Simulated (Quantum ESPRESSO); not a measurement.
# NaI (Fm-3m): a volume series of phonon spectra

Wanted: mode Grüneisen parameters of NaI and a free-energy fit over volumes.

Measurements to reproduce:
- volume expansion coefficient 135 1e-6/K near room temperature (given in “Descriptors for thermal expansion in solids”, 2017, arXiv:1701.03966)

Program: Quantum ESPRESSO 7.5. Level of theory: DFT PBE+D3(BJ), scalar-relativistic, plane waves, GBRV ultrasoft pseudopotentials. Results are calculated unless marked as measured.

### 1. Starting point

The structure is cubic, space group Fm-3m (No. 225). The conventional cell has a = 6.473 Å, b = 6.473 Å, c = 6.473 Å, α = 90.00°, β = 90.00°, γ = 90.00°. Nearest to Na lie 6 I at 3.24 Å. Nearest to I lie 6 Na at 3.24 Å. Farther neighbours and most contacts between anions are not listed.

### 2. A first coarse run

A cheap single point shows whether the cell is a metal or an insulator and how far it is from rest; that sets the k-mesh and the occupations of what follows.

The input, probe.in:

```
&control
   calculation = 'scf'
   prefix = 'x'
   outdir = './tmp'
   pseudo_dir = './pseudo'
   tprnfor = .true.
   tstress = .true.
   verbosity = 'high'
/
&system
   ibrav = 0
   nat = 2
   ntyp = 2
   ecutwfc = 45.0
   ecutrho = 270.0
   occupations = 'smearing'
   smearing = 'gaussian'
   degauss = 0.01
   vdw_corr = 'grimme-d3'
   dftd3_version = 4
   dftd3_threebody = .false.
/
&electrons
   conv_thr = 1.0d-07
   mixing_beta = 0.7
   electron_maxstep = 100
/
ATOMIC_SPECIES
 Na     22.9898  Na.upf
 I     126.9045  I.upf
CELL_PARAMETERS angstrom
     0.000000000    3.236400000    3.236400000
     3.236400000    0.000000000    3.236400000
     3.236400000    3.236400000    0.000000000
ATOMIC_POSITIONS crystal
 Na     0.000000000   0.000000000   0.000000000
 I      0.500000000   0.500000000   0.500000000
K_POINTS automatic
 6 6 6 0 0 0
```

Command:

```console
$ OMP_NUM_THREADS=1 mpirun -n 8 pw.x -nk 8 -in probe.in > probe.out
```

The log of the run:

```text
Program PWSCF v.7.5

     This program is part of the open-source Quantum ESPRESSO suite
     for quantum simulation of materials; please cite
         "P. Giannozzi et al., J. Phys.:Condens. Matter 21 395502 (2009);
         "P. Giannozzi et al., J. Phys.:Condens. Matter 29 465901 (2017);
         "P. Giannozzi et al., J. Chem. Phys. 152 154105 (2020);
     in publications or presentations arising from this work. More details at

     Message from routine setup:
     using ibrav=0 with symmetry is DISCOURAGED, use correct ibrav instead

     G-vector sticks info
     --------------------
     sticks:   dense  smooth     PW     G-vecs:    dense   smooth      PW
     Sum        1393     925    283                34327    18643    3119

     Using Slab Decomposition

     bravais-lattice index     =            0
     lattice parameter (alat)  =       8.6492  a.u.
     unit-cell volume          =     457.5233 (a.u.)^3
     number of atoms/cell      =            2
     number of atomic types    =            2
     number of electrons       =        16.00
     number of Kohn-Sham states=           12
     kinetic-energy cutoff     =      45.0000  Ry
     charge density cutoff     =     270.0000  Ry
     scf convergence threshold =      1.0E-07
     mixing beta               =       0.7000
     number of iterations used =            8  plain     mixing
     Exchange-correlation= SLA  PW   PBE  PBE
                           (   1   4   3   4   0   0   0)

     celldm(1)=   8.649202  celldm(2)=   0.000000  celldm(3)=   0.000000
     celldm(4)=   0.000000  celldm(5)=   0.000000  celldm(6)=   0.000000

     crystal axes: (cart. coord. in units of alat)
               a(1) = (   0.000000   0.707107   0.707107 )
               a(2) = (   0.707107   0.000000   0.707107 )
               a(3) = (   0.707107   0.707107   0.000000 )

     reciprocal axes: (cart. coord. in units 2 pi/alat)
               b(1) = ( -0.707107  0.707107  0.707107 )
               b(2) = (  0.707107 -0.707107  0.707107 )
               b(3) = (  0.707107  0.707107 -0.707107 )

     PseudoPot. # 1 for Na read from file:
     ./pseudo/Na.upf
     Pseudo is Ultrasoft, Zval =  9.0
     Using radial grid of  819 points,  5 beta functions with:
                l(1) =   0
                l(2) =   0
                l(3) =   1
                l(4) =   1
                l(5) =   2
     Q(r) pseudized with  8 coefficients,  rinner =    1.250   1.250   1.250
                                                       1.250   1.250

     PseudoPot. # 2 for I  read from file:
     ./pseudo/I.upf
     Pseudo is Ultrasoft + core correction, Zval =  7.0
     Using radial grid of  893 points,  6 beta functions with:
                l(1) =   0
                l(2) =   0
                l(3) =   1
                l(4) =   1
                l(5) =   2
                l(6) =   2
     Q(r) pseudized with  8 coefficients,  rinner =    1.500   1.500   1.500
                                                       1.500   1.500

     atomic species   valence    mass     pseudopotential
     Na                9.00    22.98980     Na( 1.00)
     I                 7.00   126.90450     I ( 1.00)

     48 Sym. Ops., with inversion, found

                                    s                        frac. trans.

      isym =  1     identity

 cryst.   s( 1) = (     1          0          0      )
                  (     0          1          0      )
                  (     0          0          1      )

 cart.    s( 1) = (  1.0000000 -0.0000000  0.0000000 )
                  ( -0.0000000  1.0000000  0.0000000 )
                  ( -0.0000000  0.0000000  1.0000000 )

      isym =  2     180 deg rotation - cart. axis [0,0,1]

 cryst.   s( 2) = (     0          1         -1      )
                  (     1          0         -1      )
                  (     0          0         -1      )

 cart.    s( 2) = ( -1.0000000  0.0000000  0.0000000 )
                  (  0.0000000 -1.0000000  0.0000000 )
                  (  0.0000000 -0.0000000  1.0000000 )

      isym =  3     180 deg rotation - cart. axis [0,1,0]

 cryst.   s( 3) = (     0         -1          1      )
                  (     0         -1          0      )
                  (     1         -1          0      )

 cart.    s( 3) = ( -1.0000000 -0.0000000 -0.0000000 )
                  (  0.0000000  1.0000000 -0.0000000 )
                  (  0.0000000  0.0000000 -1.0000000 )

      isym =  4     180 deg rotation - cart. axis [1,0,0]

 cryst.   s( 4) = (    -1          0          0      )
                  (    -1          0          1      )
                  (    -1          1          0      )

 cart.    s( 4) = (  1.0000000  0.0000000 -0.0000000 )
                  ( -0.0000000 -1.0000000 -0.0000000 )
                  ( -0.0000000 -0.0000000 -1.0000000 )

      isym =  5     180 deg rotation - cart. axis [1,1,0]

 cryst.   s( 5) = (    -1          0          1      )
[...]
cart.    s( 5) = ( -0.0000000  1.0000000 -0.0000000 )
[...]
isym =  6     180 deg rotation - cart. axis [1,-1,0]

 cryst.   s( 6) = (     0         -1          0      )
[...]
cart.    s( 6) = (  0.0000000 -1.0000000 -0.0000000 )
[...]
isym =  7      90 deg rotation - cart. axis [0,0,-1]

 cryst.   s( 7) = (     0          1          0      )
[...]
cart.    s( 7) = (  0.0000000  1.0000000  0.0000000 )
[...]
isym =  8      90 deg rotation - cart. axis [0,0,1]

 cryst.   s( 8) = (     1          0         -1      )
[...]
cart.    s( 8) = ( -0.0000000 -1.0000000  0.0000000 )
[...]
isym =  9     180 deg rotation - cart. axis [1,0,1]

 cryst.   s( 9) = (    -1          1          0      )
[...]
cart.    s( 9) = (  0.0000000  0.0000000  1.0000000 )
[...]
isym = 10     180 deg rotation - cart. axis [-1,0,1]

 cryst.   s(10) = (     0          0         -1      )
[...]
cart.    s(10) = ( -0.0000000  0.0000000 -1.0000000 )
[...]
isym = 11      90 deg rotation - cart. axis [0,1,0]

 cryst.   s(11) = (     0          0          1      )
[...]
cart.    s(11) = ( -0.0000000 -0.0000000  1.0000000 )
[...]
isym = 12      90 deg rotation - cart. axis [0,-1,0]

 cryst.   s(12) = (     1         -1          0      )
[...]
cart.    s(12) = (  0.0000000 -0.0000000 -1.0000000 )
[...]
6.4726   8.6853   9.7995  10.3088

     occupation numbers
     1.0000   1.0000   1.0000   1.0000   1.0000   1.0000   1.0000   1.0000
     0.0000   0.0000   0.0000   0.0000

          k = 0.3536 0.1179-0.1179 (  2337 PWs)   bands (ev):

   -48.7948 -20.7135 -20.7112 -20.7111  -9.0585   0.2655   1.3259   1.3630
     7.2265   8.5455   9.0222  10.3080

     occupation numbers
     1.0000   1.0000   1.0000   1.0000   1.0000   1.0000   1.0000   1.0000
     0.0000   0.0000   0.0000   0.0000

          k =-0.2357-0.4714 0.4714 (  2342 PWs)   bands (ev):

   -48.7948 -20.7151 -20.7115 -20.7111  -8.9502  -0.2432   1.0696   1.3285
     7.3977   8.4399   9.7855  10.0271

     occupation numbers
     1.0000   1.0000   1.0000   1.0000   1.0000   1.0000   1.0000   1.0000
     0.0000   0.0000   0.0000   0.0000

          k =-0.1179-0.3536 0.3536 (  2347 PWs)   bands (ev):

   -48.7948 -20.7147 -20.7118 -20.7108  -8.9762  -0.1218   0.9958   1.4507
     7.5775   8.5807   9.6504   9.7586

     occupation numbers
     1.0000   1.0000   1.0000   1.0000   1.0000   1.0000   1.0000   1.0000
     0.0000   0.0000   0.0000   0.0000

          k = 0.0000-0.2357 0.2357 (  2325 PWs)   bands (ev):

[...]
occupation numbers
[...]
k = 0.4714 0.0000-0.0000 (  2357 PWs)   bands (ev):

[...]
occupation numbers
[...]
k =-0.1179-0.5893 0.5893 (  2330 PWs)   bands (ev):

[...]
occupation numbers
[...]
k =-0.0000-0.4714 0.4714 (  2315 PWs)   bands (ev):

[...]
occupation numbers
[...]
k =-0.7071 0.0000 0.0000 (  2346 PWs)   bands (ev):

   -48.7948 -20.7145 -20.7122 -20.7122  -8.8917  -0.1646   0.9937   0.9937
     6.2327   7.2984  11.6134  13.0539

     occupation numbers
     1.0000   1.0000   1.0000   1.0000   1.0000   1.0000   1.0000   1.0000
     0.0000   0.0000   0.0000   0.0000

          k =-0.2357-0.4714 0.7071 (  2336 PWs)   bands (ev):

   -48.7948 -20.7141 -20.7123 -20.7113  -8.9574   0.0570   0.8239   1.2295
     7.6587   8.4884   8.7429  10.7742

     occupation numbers
     1.0000   1.0000   1.0000   1.0000   1.0000   1.0000   1.0000   1.0000
     0.0000   0.0000   0.0000   0.0000

          k =-0.1179-0.3536 0.5893 (  2328 PWs)   bands (ev):

   -48.7948 -20.7142 -20.7127 -20.7116  -8.9051   0.0208   0.5668   1.0919
     7.7617   8.3898   9.6244  10.2624

     occupation numbers
     1.0000   1.0000   1.0000   1.0000   1.0000   1.0000   1.0000   1.0000
     0.0000   0.0000   0.0000   0.0000

          k =-0.7071 0.2357 0.0000 (  2326 PWs)   bands (ev):

   -48.7948 -20.7139 -20.7127 -20.7123  -8.8854   0.0690   0.6336   0.8505
     7.0961   8.2472  10.3183  10.3796

     occupation numbers
     1.0000   1.0000   1.0000   1.0000   1.0000   1.0000   1.0000   1.0000
     0.0000   0.0000   0.0000   0.0000

     the Fermi energy is     2.3076 ev

!    total energy              =    -161.22156891 Ry
     estimated scf accuracy    <       0.00000005 Ry
     smearing contrib. (-TS)   =      -0.00000000 Ry
     internal energy E=F+TS    =    -161.22156891 Ry

     The total energy is F=E-TS. E is the sum of the following terms:
     one-electron contribution =     -85.39181943 Ry
     hartree contribution      =      46.98775840 Ry
     xc contribution           =     -62.82702677 Ry
     ewald contribution        =     -59.95333953 Ry
     DFT-D3 Dispersion         =      -0.03714158 Ry

     convergence has been achieved in   6 iterations

     Forces acting on atoms (cartesian axes, Ry/au):

     atom    1 type  1   force =     0.00000000   -0.00000000    0.00000000
     atom    2 type  2   force =    -0.00000000   -0.00000000   -0.00000000
     The non-local contrib.  to forces
     atom    1 type  1   force =    -0.00000000   -0.00000000    0.00000000
     atom    2 type  2   force =    -0.00000000    0.00000000    0.00000000
     The ionic contribution  to forces
     atom    1 type  1   force =    -0.00000000   -0.00000000   -0.00000000
     atom    2 type  2   force =    -0.00000000    0.00000000   -0.00000000
     The local contribution  to forces
     atom    1 type  1   force =    -0.00000000   -0.00000000   -0.00000000
     atom    2 type  2   force =     0.00000000    0.00000000    0.00000000
     The core correction contribution to forces
     atom    1 type  1   force =     0.00000000    0.00000000    0.00000000
     atom    2 type  2   force =     0.00000000   -0.00000000    0.00000000
     The Hubbard contrib.    to forces
     atom    1 type  1   force =     0.00000000    0.00000000    0.00000000
     atom    2 type  2   force =     0.00000000    0.00000000    0.00000000
     The SCF correction term to forces
     atom    1 type  1   force =     0.00000000   -0.00000000   -0.00000000
     atom    2 type  2   force =     0.00000000    0.00000000    0.00000000

     DFT-D3 dispersion contribution to forces:
     atom    1 type  1   force =     0.00000000    0.00000000    0.00000000
     atom    2 type  2   force =    -0.00000000   -0.00000000   -0.00000000

     Total force =     0.000000     Total SCF correction =     0.000000

     DFT-D3 dispersion Force =     0.000000

     Computing stress (Cartesian axis) and pressure

          total   stress  (Ry/bohr**3)                   (kbar)     P=       -8.49
  -0.00005772  -0.00000000  -0.00000000           -8.49       -0.00       -0.00
  -0.00000000  -0.00005772  -0.00000000           -0.00       -8.49       -0.00
  -0.00000000  -0.00000000  -0.00005772           -0.00       -0.00       -8.49

     kinetic stress (kbar)   5046.27     -0.00     -0.00
                               -0.00   5046.27     -0.00
                               -0.00     -0.00   5046.27

     local   stress (kbar)   8874.29      0.00      0.00
                                0.00   8874.29     -0.00
                                0.00     -0.00   8874.29

     nonloc. stress (kbar) -10212.88      0.00      0.00
                                0.00 -10212.88     -0.00
                                0.00     -0.00 -10212.88

     hartree stress (kbar)   5035.91     -0.00     -0.00
                               -0.00   5035.91      0.00
                               -0.00      0.00   5035.91

     exc-cor stress (kbar)  11624.82      0.00     -0.00
                                0.00  11624.82     -0.00
                               -0.00     -0.00  11624.82

     corecor stress (kbar) -13938.35      0.00      0.00
                                0.00 -13938.35      0.00
                                0.00      0.00 -13938.35

     ewald   stress (kbar)  -6425.50      0.00     -0.00
                                0.00  -6425.50      0.00
                               -0.00      0.00  -6425.50

     hubbard stress (kbar)      0.00      0.00      0.00
                                0.00      0.00      0.00
                                0.00      0.00      0.00

     DFT-D   stress (kbar)    -13.05      0.00      0.00
[...]
XDM     stress (kbar)      0.00      0.00      0.00
[...]
dft-nl  stress (kbar)      0.00      0.00      0.00
                                0.00      0.00      0.00
                                0.00      0.00      0.00

     TS-vdW  stress (kbar)      0.00      0.00      0.00
                                0.00      0.00      0.00
                                0.00      0.00      0.00

     MDB     stress (kbar)      0.00      0.00      0.00
                                0.00      0.00      0.00
                                0.00      0.00      0.00

     3D-RISM stress (kbar)      0.00      0.00      0.00
                                0.00      0.00      0.00
                                0.00      0.00      0.00

     Writing all to output data dir ./tmp/x.save/ :
     XML data file, charge density, pseudopotentials, collected wavefunctions

   JOB DONE.
```

The job ended after 2.7 s (8 MPI ranks of Arm Neoverse V1, shared host; 21 s of CPU time).

This step gave:

* volume per atom: 33.90 Å³
* pressure: -0.8490 GPa
* gap on the k-mesh: 3.640 eV

The start is under -0.85 GPa at this level and looks like an insulator or semiconductor on this mesh.

(Continued in part 2 of 9.)

[Logs are printed without paths, hosts, clocks, repeated set-up lines and the standing remarks that a program may print on its own settings, such as how far it seeks lower states.]

[Hosts, paths, dates, database ids (printed as entryN), source tags and the programs' standing remarks are cut or masked in the printed files.]

[A step with changed settings may run another functional than the one named; its input shows which.]

[Pressures of single members of a volume series are the stress at the run's cutoff; with an incomplete basis they can lie off −dE/dV of the same runs, and they are not shown converged.]
